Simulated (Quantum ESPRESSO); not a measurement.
# TaS2 (P6_3/mmc): functionals and potentials for phonons

Aim: how far do the phonons of TaS2 (P6_3/mmc) hang on the functional and the potentials?

Main program and level: Quantum ESPRESSO 7.5; DFT LDA, scalar-relativistic, plane waves, PseudoDojo norm-conserving pseudopotentials.

**1. Starting point**

It takes space group P6_3/mmc (No. 194, hexagonal). Conventional cell: a = 3.314 Å, b = 3.314 Å, c = 12.097 Å, α = 90.00°, β = 90.00°, γ = 120.00°. Ta has 6 S at 2.47 Å nearest. Nearest to S lie 3 Ta at 2.47 Å. Farther neighbours and most contacts between anions are not listed.

**2. A probe with smearing**

A cheap run with smearing and empty bands tells whether the crystal has a gap, which decides between fixed occupations and smearing later on.

The input, probe.in:

```
&CONTROL
  calculation = 'scf'
  prefix      = 'x'
  outdir      = './tmp'
  pseudo_dir  = './pseudo'
  tprnfor     = .true.
  tstress     = .true.
  verbosity   = 'high'
/
&SYSTEM
  ibrav       = 4
  celldm(1)   = 6.26255238
  celldm(3)   = 3.65027158
  nat         = 6
  ntyp        = 2
  ecutwfc     = 58.0
  occupations = 'smearing'
  smearing    = 'gaussian'
  degauss     = 0.01
/
&ELECTRONS
  conv_thr         = 1.0d-07
  mixing_beta      = 0.7
  electron_maxstep = 100
/
ATOMIC_SPECIES
 Ta    180.9479  Ta.upf
 S      32.0600  S.upf
ATOMIC_POSITIONS crystal
 Ta     0.000000000   0.000000000   0.250000000
 Ta     0.000000000   0.000000000   0.750000000
 S      0.333333330   0.666666670   0.121200000
 S      0.666666670   0.333333330   0.621200000
 S      0.333333330   0.666666670   0.378800000
 S      0.666666670   0.333333330   0.878800000
K_POINTS automatic
 6 6 2 0 0 0
```

Launch:

```
> OMP_NUM_THREADS=1 mpirun -n 8 pw.x -nk 8 -in probe.in > probe.out
```

What it wrote:

```text
[banners, grids, parts of the stress and lines that vanish by symmetry left out]
Program PWSCF v.7.5
     bravais-lattice index     =            4
     lattice parameter (alat)  =       6.2626  a.u.
[...]
kinetic-energy cutoff     =      58.0000  Ry
     charge density cutoff     =     232.0000  Ry
     scf convergence threshold =      1.0E-07
[...]
Exchange-correlation= SLA  PW   NOGX NOGC
                           (   1   4   0   0   0   0   0)
[...]
24 Sym. Ops., with inversion, found (12 have fractional translation)
[...]
(     0          1          0      )
                  (     0          0          1      )
[...]
(  0.0000000  1.0000000  0.0000000 )
                  (  0.0000000  0.0000000  1.0000000 )
[...]
(     0         -1          0      )       (  0.0000000 )
[...]
number of k points=    14  Gaussian smearing, width (Ry)=  0.0100
[...]
End of self-consistent calculation
[...]
the Fermi energy is     9.4239 ev
!    total energy              =    -349.61874984 Ry
[...]
convergence has been achieved in  10 iterations
[...]
atom    1 type  1   force =    -0.00000000   -0.00000000    0.00000000
     atom    2 type  1   force =     0.00000000    0.00000000    0.00000000
     atom    3 type  2   force =     0.00000000    0.00000000    0.01186296
     atom    4 type  2   force =     0.00000000    0.00000000    0.01186296
     atom    5 type  2   force =     0.00000000    0.00000000   -0.01186296
     atom    6 type  2   force =    -0.00000000    0.00000000   -0.01186296
[...]
Total force =     0.023726     Total SCF correction =     0.000511
[...]
total   stress  (Ry/bohr**3)                   (kbar)     P=      -49.17
[...]
XML data file, charge density, pseudopotentials, collected wavefunctions

   JOB DONE.
```

Elapsed: 7.5 s, on 8 MPI ranks of Arm Neoverse V2, shared host; 59 s of CPU time.

Read from the output:

| Quantity | Value |
| --- | --- |
| volume per atom | 19.18 Å³ |
| pressure | -4.917 GPa |
| gap on the k-mesh | 0 eV |

No gap opens on this mesh, so smearing is kept; the start stands at -4.9 GPa.

**3. Relaxing the cell and atoms**

The relaxation runs at a cutoff a fifth above that of the response, since stress converges more slowly with the basis than frequencies do. Forces and stress are brought to rest with tight thresholds.

The input, relax.in:

```
&CONTROL
  calculation   = 'vc-relax'
  prefix        = 'x'
  outdir        = './tmp'
  pseudo_dir    = './pseudo'
  tprnfor       = .true.
  tstress       = .true.
  forc_conv_thr = 2.0d-05
  etot_conv_thr = 1.0d-07
  nstep         = 40
/
&SYSTEM
  ibrav       = 4
  celldm(1)   = 6.26255238
  celldm(3)   = 3.65027158
  nat         = 6
  ntyp        = 2
  ecutwfc     = 70
  occupations = 'smearing'
  smearing    = 'mv'
  degauss     = 0.02
/
&ELECTRONS
  conv_thr         = 1.0d-11
  mixing_beta      = 0.7
  electron_maxstep = 100
/
&IONS
/
&CELL
  press_conv_thr = 0.2
/
ATOMIC_SPECIES
 Ta    180.9479  Ta.upf
 S      32.0600  S.upf
ATOMIC_POSITIONS crystal
 Ta     0.000000000   0.000000000   0.250000000
 Ta     0.000000000   0.000000000   0.750000000
 S      0.333333330   0.666666670   0.121200000
 S      0.666666670   0.333333330   0.621200000
 S      0.333333330   0.666666670   0.378800000
 S      0.666666670   0.333333330   0.878800000
K_POINTS automatic
 12 12 4 0 0 0
```

Launch:

```
> OMP_NUM_THREADS=1 mpirun -n 8 pw.x -nk 8 -in relax.in > relax.out
```

What it wrote:

```text
[banners, grids, parts of the stress and lines that vanish by symmetry left out]
[banner, memory and clock lines left out]
Program PWSCF v.7.5

[...]
kinetic-energy cutoff     =      70.0000  Ry
     charge density cutoff     =     280.0000  Ry
     scf convergence threshold =      1.0E-11
[...]
energy convergence thresh.=      1.0E-07
     force convergence thresh. =      2.0E-05
     press convergence thresh. =      2.0E-01
     Exchange-correlation= SLA  PW   NOGX NOGC
                           (   1   4   0   0   0   0   0)
[...]
24 Sym. Ops., with inversion, found (12 have fractional translation)
[...]
number of k points=    57  Marzari-Vanderbilt smearing, width (Ry)=  0.0200
[...]
End of self-consistent calculation
[...]
the Fermi energy is     9.4552 ev
!    total energy              =    -349.61775716 Ry
[...]
convergence has been achieved in  16 iterations
[...]
atom    1 type  1   force =     0.00000000   -0.00000000   -0.00000000
     atom    2 type  1   force =    -0.00000000    0.00000000    0.00000000
     atom    3 type  2   force =    -0.00000000   -0.00000000    0.01333322
     atom    4 type  2   force =    -0.00000000   -0.00000000    0.01333322
     atom    5 type  2   force =     0.00000000    0.00000000   -0.01333322
     atom    6 type  2   force =     0.00000000    0.00000000   -0.01333322
     Total force =     0.026666     Total SCF correction =     0.000004
[...]
total   stress  (Ry/bohr**3)                   (kbar)     P=      -49.43
[...]
number of bfgs steps    =   0
[...]
CELL_PARAMETERS (alat=  6.26255238)
[...]
ATOMIC_POSITIONS (crystal)
Ta               0.0000000000       -0.0000000000        0.2500000000
Ta               0.0000000000        0.0000000000        0.7500000000
S                0.3333333300        0.6666666700        0.1217832552
S                0.6666666700        0.3333333300        0.6217832552
[...]
New effective cutoffs (rho, wfc):  284.83   71.24
[...]
End of self-consistent calculation
[...]
the Fermi energy is     9.8106 ev
!    total energy              =    -349.62196994 Ry
[...]
convergence has been achieved in  12 iterations
[...]
atom    1 type  1   force =    -0.00000000   -0.00000000    0.00000000
     atom    2 type  1   force =     0.00000000    0.00000000   -0.00000000
     atom    3 type  2   force =    -0.00000000   -0.00000000   -0.00608666
     atom    4 type  2   force =    -0.00000000   -0.00000000   -0.00608666
     atom    5 type  2   force =     0.00000000    0.00000000    0.00608666
     atom    6 type  2   force =    -0.00000000   -0.00000000    0.00608666
     Total force =     0.012173     Total SCF correction =     0.000005
[...]
total   stress  (Ry/bohr**3)                   (kbar)     P=       -9.86
[...]
number of bfgs steps    =   1
[...]
CELL_PARAMETERS (alat=  6.26255238)
[...]
ATOMIC_POSITIONS (crystal)
[...]
New effective cutoffs (rho, wfc):  286.75   71.73
[...]
End of self-consistent calculation
[...]
the Fermi energy is     9.9199 ev
!    total energy              =    -349.62244933 Ry
[...]
convergence has been achieved in   9 iterations
[...]
atom    1 type  1   force =     0.00000000    0.00000000    0.00000000
     atom    2 type  1   force =    -0.00000000   -0.00000000   -0.00000000
[...]
number of bfgs steps    =   9
[...]
CELL_PARAMETERS (alat=  6.26255238)
[...]
ATOMIC_POSITIONS (crystal)
[...]
New effective cutoffs (rho, wfc):  304.59   76.59
[...]
the Fermi energy is    10.6737 ev
!    total energy              =    -349.62434755 Ry
[...]
convergence has been achieved in  10 iterations
[...]
Total force =     0.003047     Total SCF correction =     0.000003
[...]
total   stress  (Ry/bohr**3)                   (kbar)     P=       -1.06
[...]
number of bfgs steps    =  10
[...]
CELL_PARAMETERS (alat=  6.26255238)
[...]
ATOMIC_POSITIONS (crystal)
[...]
New effective cutoffs (rho, wfc):  304.38   76.54
[...]
the Fermi energy is    10.6518 ev
!    total energy              =    -349.62436210 Ry
[...]
convergence has been achieved in   8 iterations
[...]
Total force =     0.000182     Total SCF correction =     0.000000
[...]
total   stress  (Ry/bohr**3)                   (kbar)     P=       -0.22
[...]
number of bfgs steps    =  11
[...]
CELL_PARAMETERS (alat=  6.26255238)
[...]
ATOMIC_POSITIONS (crystal)
[...]
New effective cutoffs (rho, wfc):  304.40   76.55
[...]
End of self-consistent calculation
[...]
the Fermi energy is    10.6534 ev
!    total energy              =    -349.62436218 Ry
[...]
convergence has been achieved in   8 iterations
[...]
atom    5 type  2   force =    -0.00000000   -0.00000000   -0.00000796
     atom    6 type  2   force =    -0.00000000    0.00000000   -0.00000796
     Total force =     0.000016     Total SCF correction =     0.000001
[...]
total   stress  (Ry/bohr**3)                   (kbar)     P=       -0.03
[...]
bfgs converged in  13 scf cycles and  12 bfgs steps
[...]
End of BFGS Geometry Optimization
     Final enthalpy           =    -349.6243621755 Ry
     File ./tmp/x.bfgs deleted, as requested
[...]
CELL_PARAMETERS (alat=  6.26255238)
[...]
ATOMIC_POSITIONS (crystal)
[...]
S                0.3333333300        0.6666666700        0.3840929532
S                0.6666666700        0.3333333300        0.8840929532
[...]
Final scf calculation at the relaxed structure.
[...]
kinetic-energy cutoff     =      70.0000  Ry
     charge density cutoff     =     280.0000  Ry
     scf convergence threshold =      4.5E-13
[...]
press convergence thresh. =      2.0E-01
     Exchange-correlation= SLA  PW   NOGX NOGC
                           (   1   4   0   0   0   0   0)
[...]
24 Sym. Ops., with inversion, found (12 have fractional translation)
[...]
number of k points=    57  Marzari-Vanderbilt smearing, width (Ry)=  0.0200
[...]
c_bands:  3 eigenvalues not converged
     c_bands:  4 eigenvalues not converged
     c_bands:  4 eigenvalues not converged
     c_bands:  2 eigenvalues not converged
     c_bands:  4 eigenvalues not converged
     c_bands:  4 eigenvalues not converged
     c_bands:  1 eigenvalues not converged
     c_bands:  2 eigenvalues not converged
[...]
End of self-consistent calculation
[...]
the Fermi energy is    10.6534 ev
!    total energy              =    -349.62434405 Ry
[...]
convergence has been achieved in  18 iterations
[...]
atom    1 type  1   force =     0.00000000   -0.00000000   -0.00000000
     atom    2 type  1   force =    -0.00000000   -0.00000000    0.00000000
     atom    3 type  2   force =    -0.00000000   -0.00000000    0.00000715
     atom    4 type  2   force =     0.00000000   -0.00000000    0.00000715
     atom    5 type  2   force =     0.00000000    0.00000000   -0.00000715
     atom    6 type  2   force =     0.00000000    0.00000000   -0.00000715
     Total force =     0.000014     Total SCF correction =     0.000001
[...]
total   stress  (Ry/bohr**3)                   (kbar)     P=       -0.05
[...]
XML data file, charge density, pseudopotentials, collected wavefunctions
```

Wall time 9.3 min (8 MPI ranks); 74 min of CPU time.

Step by step:

```
step  energy less that of the first step (eV)  largest force (eV/Å)  volume (Å³)
   1                                   0.0000                0.3428       115.06
   2                                  -0.0573                0.1565       112.18
   3                                  -0.0638                0.1849       111.35
   4                                  -0.0689                0.1204       110.49
   5                                  -0.0709                0.0661       110.16
   6                                  -0.0738                0.0145       109.71
   7                                  -0.0773                0.0243       109.17
   8                                  -0.0817                0.0551       108.43
   9                                  -0.0867                0.0747       107.41
  10                                  -0.0892                0.0639       106.33
  11                                  -0.0897                0.0392       106.61
  12                                  -0.0899                0.0023       106.74
  13                                  -0.0899                0.0002       106.73
  14                                  -0.0896                0.0002       106.73
```

```
conventional cell, symmetrised  before   after  change
                         a (Å)   3.314   3.265  -1.5 %
                         b (Å)   3.314   3.265  -1.5 %
                         c (Å)  12.097  11.564  -4.4 %
              volume (Å³/atom)   19.18   17.79  -7.2 %
```

The atoms that moved most (Å, as changes of fractional coordinates times the final cell):

```
atom     dx     dy      dz  length
  S3  0.000  0.000  -0.061   0.061
  S4  0.000  0.000  -0.061   0.061
  S6  0.000  0.000   0.061   0.061
  S5  0.000  0.000   0.061   0.061
```

Final coordinates:

```
Ta S
1.0
     3.26456    0.00000    0.00000
    -1.63228    2.82719    0.00000
     0.00000    0.00000   11.56365
Ta S
2 4
Direct
  0.00000 0.00000 0.25000
  0.00000 0.00000 0.75000
  0.33333 0.66667 0.11591
  0.66667 0.33333 0.61591
  0.33333 0.66667 0.38409
  0.66667 0.33333 0.88409
```

The last row of the table of steps is pw.x's closing run on a basis chosen anew for the final cell, so its energy can jump.

Read from the output:

| Property | Result |
| --- | --- |
| volume per atom | 17.79 Å³ |
| pressure | -0.005333 GPa |

The volume changes by -7.2 % from the cell with which this run began.

**4. Ground state**

Perturbation theory inherits every error of the wavefunctions, so the threshold is set near the limit of the arithmetic. Smearing stays on, as the first look found no gap above 0.3 eV.

The input, scf.in:

```
&CONTROL
  calculation = 'scf'
  prefix      = 'x'
  outdir      = './tmp'
  pseudo_dir  = './pseudo'
  tprnfor     = .true.
  tstress     = .true.
/
&SYSTEM
  ibrav       = 4
  celldm(1)   = 6.16912044
  celldm(3)   = 3.54217791
  nat         = 6
  ntyp        = 2
  ecutwfc     = 58.0
  occupations = 'smearing'
  smearing    = 'mv'
  degauss     = 0.02
/
&ELECTRONS
  conv_thr         = 1.0d-12
  mixing_beta      = 0.7
  electron_maxstep = 100
/
ATOMIC_SPECIES
 Ta    180.9479  Ta.upf
 S      32.0600  S.upf
ATOMIC_POSITIONS crystal
 Ta     0.000000000   0.000000000   0.250000000
 Ta     0.000000000   0.000000000   0.750000000
 S      0.333333333   0.666666667   0.115907047
 S      0.666666667   0.333333333   0.615907047
 S      0.333333333   0.666666667   0.384092953
 S      0.666666667   0.333333333   0.884092953
K_POINTS automatic
 12 12 4 0 0 0
```

Launch:

```
> OMP_NUM_THREADS=1 mpirun -n 8 pw.x -nk 8 -in scf.in > scf.out
```

What it wrote:

```text
[banners, grids, parts of the stress and lines that vanish by symmetry left out]
[banner, memory and clock lines left out]
Program PWSCF v.7.5

[...]
kinetic-energy cutoff     =      58.0000  Ry
     charge density cutoff     =     232.0000  Ry
     scf convergence threshold =      1.0E-12
[...]
Exchange-correlation= SLA  PW   NOGX NOGC
                           (   1   4   0   0   0   0   0)
[...]
24 Sym. Ops., with inversion, found (12 have fractional translation)
[...]
number of k points=    57  Marzari-Vanderbilt smearing, width (Ry)=  0.0200
[...]
c_bands:  2 eigenvalues not converged
[...]
End of self-consistent calculation
[...]
the Fermi energy is    10.6534 ev
!    total energy              =    -349.62425291 Ry
[...]
convergence has been achieved in  18 iterations
[...]
atom    1 type  1   force =     0.00000000   -0.00000000    0.00000000
     atom    2 type  1   force =    -0.00000000    0.00000000    0.00000000
     atom    3 type  2   force =     0.00000000    0.00000000    0.00000069
     atom    4 type  2   force =    -0.00000000   -0.00000000    0.00000069
     atom    5 type  2   force =     0.00000000   -0.00000000   -0.00000069
     atom    6 type  2   force =     0.00000000   -0.00000000   -0.00000069
     Total force =     0.000001     Total SCF correction =     0.000001
[...]
total   stress  (Ry/bohr**3)                   (kbar)     P=       -0.06
[...]
XML data file, charge density, pseudopotentials, collected wavefunctions
```

It took 43 s on 8 MPI ranks; 5.7 min of CPU time.

The cell stands at -0.0053 GPa, close enough for phonons.

(Continued in part 2 of 4.)

[Host names and launcher messages were left out of these logs when they were recorded.]

[Logs are printed without paths, hosts, clocks, repeated set-up lines and the standing remarks that a program may print on its own settings, such as how far it seeks lower states.]

[Hosts, paths, dates, database ids (printed as entryN), source tags and the programs' standing remarks are cut or masked in the printed files.]
